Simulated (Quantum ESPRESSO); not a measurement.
# BeS (F-43m): phonons against volume

Aim: how the vibrations of BeS shift with volume, and the expansion that follows.

What experiment has found for this phase:
- heat capacity C_P per formula unit 34.2 J/mol/K and bulk modulus 105 GPa near room temperature (given in “High-Throughput Prediction of Finite-Temperature Properties using the Quasi-Harmonic Approximation”, 2016, arXiv:1603.06924)

Program: Quantum ESPRESSO 7.5. Level of theory: DFT LDA, scalar-relativistic, plane waves, GBRV ultrasoft pseudopotentials. Results are calculated unless marked as measured.

The database entry behind the starting cell differs from later determinations by our own check (0.1 to 0.3 % short, probably kX units), so it need not match the best structure at ambient conditions.

### Step 1. Starting point

Symmetry: F-43m, No. 216, cubic system. The conventional cell has a = 4.850 Å, b = 4.850 Å, c = 4.850 Å, α = 90.00°, β = 90.00°, γ = 90.00°. Be has 4 S at 2.10 Å nearest. Nearest to S lie 4 Be at 2.10 Å. Farther neighbours and most contacts between anions are not listed.

### Step 2. Probe on a coarse mesh

Before spending time, one coarse run tells the gap and the pressure of the starting cell.

Contents of probe.in:

```
 &control
    calculation='scf',
    prefix='x',
    outdir='./tmp',
    pseudo_dir='./pseudo',
    tprnfor=.true.,
    tstress=.true.,
    verbosity='high',
 /
 &system
    ibrav=0,
    nat=2,
    ntyp=2,
    ecutwfc=45.0,
    ecutrho=270.0,
    occupations='smearing',
    smearing='gaussian',
    degauss=0.01,
 /
 &electrons
    conv_thr=1.0d-07,
    mixing_beta=0.7,
    electron_maxstep=100,
 /
ATOMIC_SPECIES
 Be      9.0122  Be.upf
 S      32.0600  S.upf
CELL_PARAMETERS angstrom
     0.000000000    2.425000000    2.425000000
     2.425000000    0.000000000    2.425000000
     2.425000000    2.425000000    0.000000000
ATOMIC_POSITIONS crystal
 Be     0.000000000   0.000000000   0.000000000
 S      0.250000000   0.250000000   0.250000000
K_POINTS automatic
 6 6 6 0 0 0
```

Command:

```bash
> OMP_NUM_THREADS=1 mpirun -n 8 pw.x -nk 8 -in probe.in > probe.out
```

What it wrote:

```text
Program PWSCF v.7.5

     This program is part of the open-source Quantum ESPRESSO suite
     for quantum simulation of materials; please cite
         "P. Giannozzi et al., J. Phys.:Condens. Matter 21 395502 (2009);
         "P. Giannozzi et al., J. Phys.:Condens. Matter 29 465901 (2017);
         "P. Giannozzi et al., J. Chem. Phys. 152 154105 (2020);
     in publications or presentations arising from this work. More details at

     Message from routine setup:
     using ibrav=0 with symmetry is DISCOURAGED, use correct ibrav instead

     G-vector sticks info
     --------------------
     sticks:   dense  smooth     PW     G-vecs:    dense   smooth      PW
     Sum         769     511    163                14331     7799    1411

     Using Slab Decomposition

     bravais-lattice index     =            0
     lattice parameter (alat)  =       6.4808  a.u.
     unit-cell volume          =     192.4695 (a.u.)^3
     number of atoms/cell      =            2
     number of atomic types    =            2
     number of electrons       =        10.00
     number of Kohn-Sham states=            9
     kinetic-energy cutoff     =      45.0000  Ry
     charge density cutoff     =     270.0000  Ry
     scf convergence threshold =      1.0E-07
     mixing beta               =       0.7000
     number of iterations used =            8  plain     mixing
     Exchange-correlation=  SLA  PZ   NOGX NOGC
                           (   1   1   0   0   0   0   0)

     celldm(1)=   6.480755  celldm(2)=   0.000000  celldm(3)=   0.000000
     celldm(4)=   0.000000  celldm(5)=   0.000000  celldm(6)=   0.000000

     crystal axes: (cart. coord. in units of alat)
               a(1) = (   0.000000   0.707107   0.707107 )
               a(2) = (   0.707107   0.000000   0.707107 )
               a(3) = (   0.707107   0.707107   0.000000 )

     reciprocal axes: (cart. coord. in units 2 pi/alat)
               b(1) = ( -0.707107  0.707107  0.707107 )
               b(2) = (  0.707107 -0.707107  0.707107 )
               b(3) = (  0.707107  0.707107 -0.707107 )

     PseudoPot. # 1 for Be read from file:
     ./pseudo/Be.upf
     Pseudo is Ultrasoft, Zval =  4.0
     Using radial grid of  769 points,  6 beta functions with:
                l(1) =   0
                l(2) =   0
                l(3) =   0
                l(4) =   1
                l(5) =   1
                l(6) =   2
     Q(r) pseudized with 10 coefficients,  rinner =    1.000   1.000   1.000
                                                       1.000   1.000

     PseudoPot. # 2 for S  read from file:
     ./pseudo/S.upf
     Pseudo is Ultrasoft + core correction, Zval =  6.0
     Using radial grid of  907 points,  6 beta functions with:
                l(1) =   0
                l(2) =   0
                l(3) =   1
                l(4) =   1
                l(5) =   2
                l(6) =   2
     Q(r) pseudized with  8 coefficients,  rinner =    1.300   1.300   1.300
                                                       1.300   1.300

     atomic species   valence    mass     pseudopotential
     Be                4.00     9.01220     Be( 1.00)
     S                 6.00    32.06000     S ( 1.00)

     24 Sym. Ops. (no inversion) found

                                    s                        frac. trans.

      isym =  1     identity

 cryst.   s( 1) = (     1          0          0      )
                  (     0          1          0      )
                  (     0          0          1      )

 cart.    s( 1) = (  1.0000000 -0.0000000  0.0000000 )
                  ( -0.0000000  1.0000000  0.0000000 )
                  ( -0.0000000  0.0000000  1.0000000 )

      isym =  2     180 deg rotation - cart. axis [0,0,1]

 cryst.   s( 2) = (     0          1         -1      )
                  (     1          0         -1      )
                  (     0          0         -1      )

 cart.    s( 2) = ( -1.0000000  0.0000000  0.0000000 )
                  (  0.0000000 -1.0000000  0.0000000 )
                  (  0.0000000 -0.0000000  1.0000000 )

      isym =  3     180 deg rotation - cart. axis [0,1,0]

 cryst.   s( 3) = (     0         -1          1      )
                  (     0         -1          0      )
                  (     1         -1          0      )

 cart.    s( 3) = ( -1.0000000 -0.0000000 -0.0000000 )
                  (  0.0000000  1.0000000 -0.0000000 )
                  (  0.0000000  0.0000000 -1.0000000 )

      isym =  4     180 deg rotation - cart. axis [1,0,0]

 cryst.   s( 4) = (    -1          0          0      )
                  (    -1          0          1      )
                  (    -1          1          0      )

 cart.    s( 4) = (  1.0000000  0.0000000 -0.0000000 )
                  ( -0.0000000 -1.0000000 -0.0000000 )
                  ( -0.0000000 -0.0000000 -1.0000000 )

      isym =  5     120 deg rotation - cart. axis [-1,-1,-1]

 cryst.   s( 5) = (     0          0          1      )
[...]
cart.    s( 5) = (  0.0000000  1.0000000 -0.0000000 )
[...]
isym =  6     120 deg rotation - cart. axis [-1,1,1]

 cryst.   s( 6) = (     1         -1          0      )
[...]
cart.    s( 6) = ( -0.0000000 -1.0000000 -0.0000000 )
[...]
isym =  7     120 deg rotation - cart. axis [1,1,-1]

 cryst.   s( 7) = (    -1          1          0      )
[...]
cart.    s( 7) = ( -0.0000000  1.0000000  0.0000000 )
[...]
isym =  8     120 deg rotation - cart. axis [1,-1,1]

 cryst.   s( 8) = (     0          0         -1      )
[...]
cart.    s( 8) = (  0.0000000 -1.0000000  0.0000000 )
[...]
isym =  9     120 deg rotation - cart. axis [1,1,1]

 cryst.   s( 9) = (     0          1          0      )
[...]
cart.    s( 9) = ( -0.0000000  0.0000000  1.0000000 )
[...]
isym = 10     120 deg rotation - cart. axis [-1,1,-1]

 cryst.   s(10) = (    -1          0          1      )
[...]
cart.    s(10) = (  0.0000000 -0.0000000  1.0000000 )
[...]
isym = 11     120 deg rotation - cart. axis [1,-1,-1]

 cryst.   s(11) = (     1          0         -1      )
[...]
cart.    s(11) = (  0.0000000  0.0000000 -1.0000000 )
[...]
isym = 12     120 deg rotation - cart. axis [-1,-1,1]

 cryst.   s(12) = (     0         -1          0      )
[...]
cart.    s(12) = ( -0.0000000 -0.0000000 -1.0000000 )
[...]
13.0267

     occupation numbers
     1.0000   1.0000   1.0000   1.0000   1.0000   0.0000   0.0000   0.0000
     0.0000

          k = 0.2357 0.2357-0.2357 (   968 PWs)   bands (ev):

   -91.9055  -7.2391   0.7286   4.4924   4.4924  10.6997  11.8376  11.8376
    15.4879

     occupation numbers
     1.0000   1.0000   1.0000   1.0000   1.0000   0.0000   0.0000   0.0000
     0.0000

          k =-0.3536-0.3536 0.3536 (   978 PWs)   bands (ev):

   -91.9055  -6.7070  -0.5087   4.2865   4.2865  10.6722  11.7373  11.7373
    16.2493

     occupation numbers
     1.0000   1.0000   1.0000   1.0000   1.0000   0.0000   0.0000   0.0000
     0.0000

          k = 0.2357 0.0000-0.0000 (   966 PWs)   bands (ev):

   -91.9055  -7.9168   3.7832   4.3854   4.3854  10.1440  12.4252  12.4252
    12.4427

     occupation numbers
     1.0000   1.0000   1.0000   1.0000   1.0000   0.0000   0.0000   0.0000
     0.0000

          k = 0.3536 0.1179-0.1179 (   981 PWs)   bands (ev):

   -91.9055  -7.2835   1.6148   3.8281   3.8653  10.3129  12.6700  12.9145
    13.3196

     occupation numbers
     1.0000   1.0000   1.0000   1.0000   1.0000   0.0000   0.0000   0.0000
     0.0000

          k =-0.2357-0.4714 0.4714 (   992 PWs)   bands (ev):

   -91.9055  -6.5963  -0.0552   3.1727   3.7689  10.5569  12.5998  13.0315
    14.9963

     occupation numbers
     1.0000   1.0000   1.0000   1.0000   1.0000   0.0000   0.0000   0.0000
     0.0000

          k =-0.1179-0.3536 0.3536 (   975 PWs)   bands (ev):

   -91.9054  -6.7796   0.3355   2.8951   4.2226  11.0830  12.5135  12.5878
    15.3805

     occupation numbers
     1.0000   1.0000   1.0000   1.0000   1.0000   0.0000   0.0000   0.0000
     0.0000

          k = 0.0000-0.2357 0.2357 (   975 PWs)   bands (ev):

[...]
occupation numbers
[...]
k = 0.4714 0.0000-0.0000 (  1002 PWs)   bands (ev):

[...]
occupation numbers
[...]
k =-0.1179-0.5893 0.5893 (   987 PWs)   bands (ev):

[...]
occupation numbers
[...]
k =-0.0000-0.4714 0.4714 (   981 PWs)   bands (ev):

[...]
occupation numbers
[...]
k =-0.7071 0.0000 0.0000 (   982 PWs)   bands (ev):

   -91.9054  -6.1630   0.2966   2.6592   2.6592   8.2277  10.1189  17.8760
    17.8760

     occupation numbers
     1.0000   1.0000   1.0000   1.0000   1.0000   0.0000   0.0000   0.0000
     0.0000

          k =-0.2357-0.4714 0.7071 (   983 PWs)   bands (ev):

   -91.9055  -6.6624   0.9137   2.3112   3.3927  10.9156  12.1624  13.0374
    15.4376

     occupation numbers
     1.0000   1.0000   1.0000   1.0000   1.0000   0.0000   0.0000   0.0000
     0.0000

          k =-0.1179-0.3536 0.5893 (   988 PWs)   bands (ev):

   -91.9054  -6.2748   0.4276   1.8622   2.9071  11.3302  12.1943  14.6692
    15.3826

     occupation numbers
     1.0000   1.0000   1.0000   1.0000   1.0000   0.0000   0.0000   0.0000
     0.0000

          k =-0.7071 0.2357 0.0000 (   978 PWs)   bands (ev):

   -91.9054  -6.1199   0.7206   1.8763   2.0825  10.2910  11.8512  15.1585
    15.6502

     occupation numbers
     1.0000   1.0000   1.0000   1.0000   1.0000   0.0000   0.0000   0.0000
     0.0000

     the Fermi energy is     6.9316 ev

!    total energy              =     -52.24915713 Ry
     estimated scf accuracy    <       0.00000002 Ry
     smearing contrib. (-TS)   =      -0.00000000 Ry
     internal energy E=F+TS    =     -52.24915713 Ry

     The total energy is F=E-TS. E is the sum of the following terms:
     one-electron contribution =     -16.67503746 Ry
     hartree contribution      =       7.92682119 Ry
     xc contribution           =     -13.28811306 Ry
     ewald contribution        =     -30.21282780 Ry

     convergence has been achieved in   6 iterations

     Forces acting on atoms (cartesian axes, Ry/au):

     atom    1 type  1   force =    -0.00000000    0.00000000    0.00000000
     atom    2 type  2   force =    -0.00000000   -0.00000000   -0.00000000
     The non-local contrib.  to forces
     atom    1 type  1   force =    -0.00000000   -0.00000000    0.00000000
     atom    2 type  2   force =    -0.00000000   -0.00000000    0.00000000
     The ionic contribution  to forces
     atom    1 type  1   force =     0.00000000    0.00000000    0.00000000
     atom    2 type  2   force =     0.00000000   -0.00000000    0.00000000
     The local contribution  to forces
     atom    1 type  1   force =     0.00000000    0.00000000   -0.00000000
     atom    2 type  2   force =    -0.00000000   -0.00000000   -0.00000000
     The core correction contribution to forces
     atom    1 type  1   force =     0.00000000    0.00000000    0.00000000
     atom    2 type  2   force =    -0.00000000    0.00000000   -0.00000000
     The Hubbard contrib.    to forces
     atom    1 type  1   force =     0.00000000    0.00000000    0.00000000
     atom    2 type  2   force =     0.00000000    0.00000000    0.00000000
     The SCF correction term to forces
     atom    1 type  1   force =     0.00000000   -0.00000000   -0.00000000
     atom    2 type  2   force =    -0.00000000    0.00000000    0.00000000

     Total force =     0.000000     Total SCF correction =     0.000000

     Computing stress (Cartesian axis) and pressure

          total   stress  (Ry/bohr**3)                   (kbar)     P=      -31.53
  -0.00021432   0.00000000   0.00000000          -31.53        0.00        0.00
   0.00000000  -0.00021432  -0.00000000            0.00      -31.53       -0.00
   0.00000000  -0.00000000  -0.00021432            0.00       -0.00      -31.53

     kinetic stress (kbar)   5826.53     -0.00     -0.00
                                0.00   5826.53     -0.00
                                0.00      0.00   5826.53

     local   stress (kbar)   -448.80      0.00      0.00
                                0.00   -448.80      0.00
                                0.00      0.00   -448.80

     nonloc. stress (kbar)   2798.86      0.00     -0.00
                                0.00   2798.86     -0.00
                                0.00     -0.00   2798.86

     hartree stress (kbar)   2019.50      0.00      0.00
                                0.00   2019.50      0.00
                                0.00      0.00   2019.50

     exc-cor stress (kbar)    533.64      0.00      0.00
                                0.00    533.64      0.00
                                0.00      0.00    533.64

     corecor stress (kbar)  -3064.00     -0.00     -0.00
                               -0.00  -3064.00     -0.00
                               -0.00     -0.00  -3064.00

     ewald   stress (kbar)  -7697.26     -0.00     -0.00
                               -0.00  -7697.26      0.00
                               -0.00      0.00  -7697.26

     hubbard stress (kbar)      0.00      0.00      0.00
                                0.00      0.00      0.00
                                0.00      0.00      0.00

     DFT-D   stress (kbar)      0.00      0.00      0.00
[...]
XDM     stress (kbar)      0.00      0.00      0.00
[...]
dft-nl  stress (kbar)      0.00      0.00      0.00
                                0.00      0.00      0.00
                                0.00      0.00      0.00

     TS-vdW  stress (kbar)      0.00      0.00      0.00
                                0.00      0.00      0.00
                                0.00      0.00      0.00

     MDB     stress (kbar)      0.00      0.00      0.00
                                0.00      0.00      0.00
                                0.00      0.00      0.00

     3D-RISM stress (kbar)      0.00      0.00      0.00
                                0.00      0.00      0.00
                                0.00      0.00      0.00

     Writing all to output data dir ./tmp/x.save/ :
     XML data file, charge density, pseudopotentials, collected wavefunctions

   JOB DONE.
```

Wall time 1.5 s (8 MPI ranks of Arm Neoverse V1, shared host).

A gap read on the k-mesh alone can miss the band edges.

Numbers from this step:

- volume per atom: 14.26 Å³
- pressure: -3.153 GPa
- gap on the k-mesh: 2.895 eV

The start is under -3.2 GPa at this level and looks like an insulator or semiconductor on this mesh.

(Continued in part 2 of 8.)

[Logs are printed without paths, hosts, clocks, repeated set-up lines and the standing remarks that a program may print on its own settings, such as how far it seeks lower states.]

[Hosts, paths, dates, database ids (printed as entryN), source tags and the programs' standing remarks are cut or masked in the printed files.]

[A step with changed settings may run another functional than the one named; its input shows which.]

[Of the runs on displaced cells, only some may be shown.]
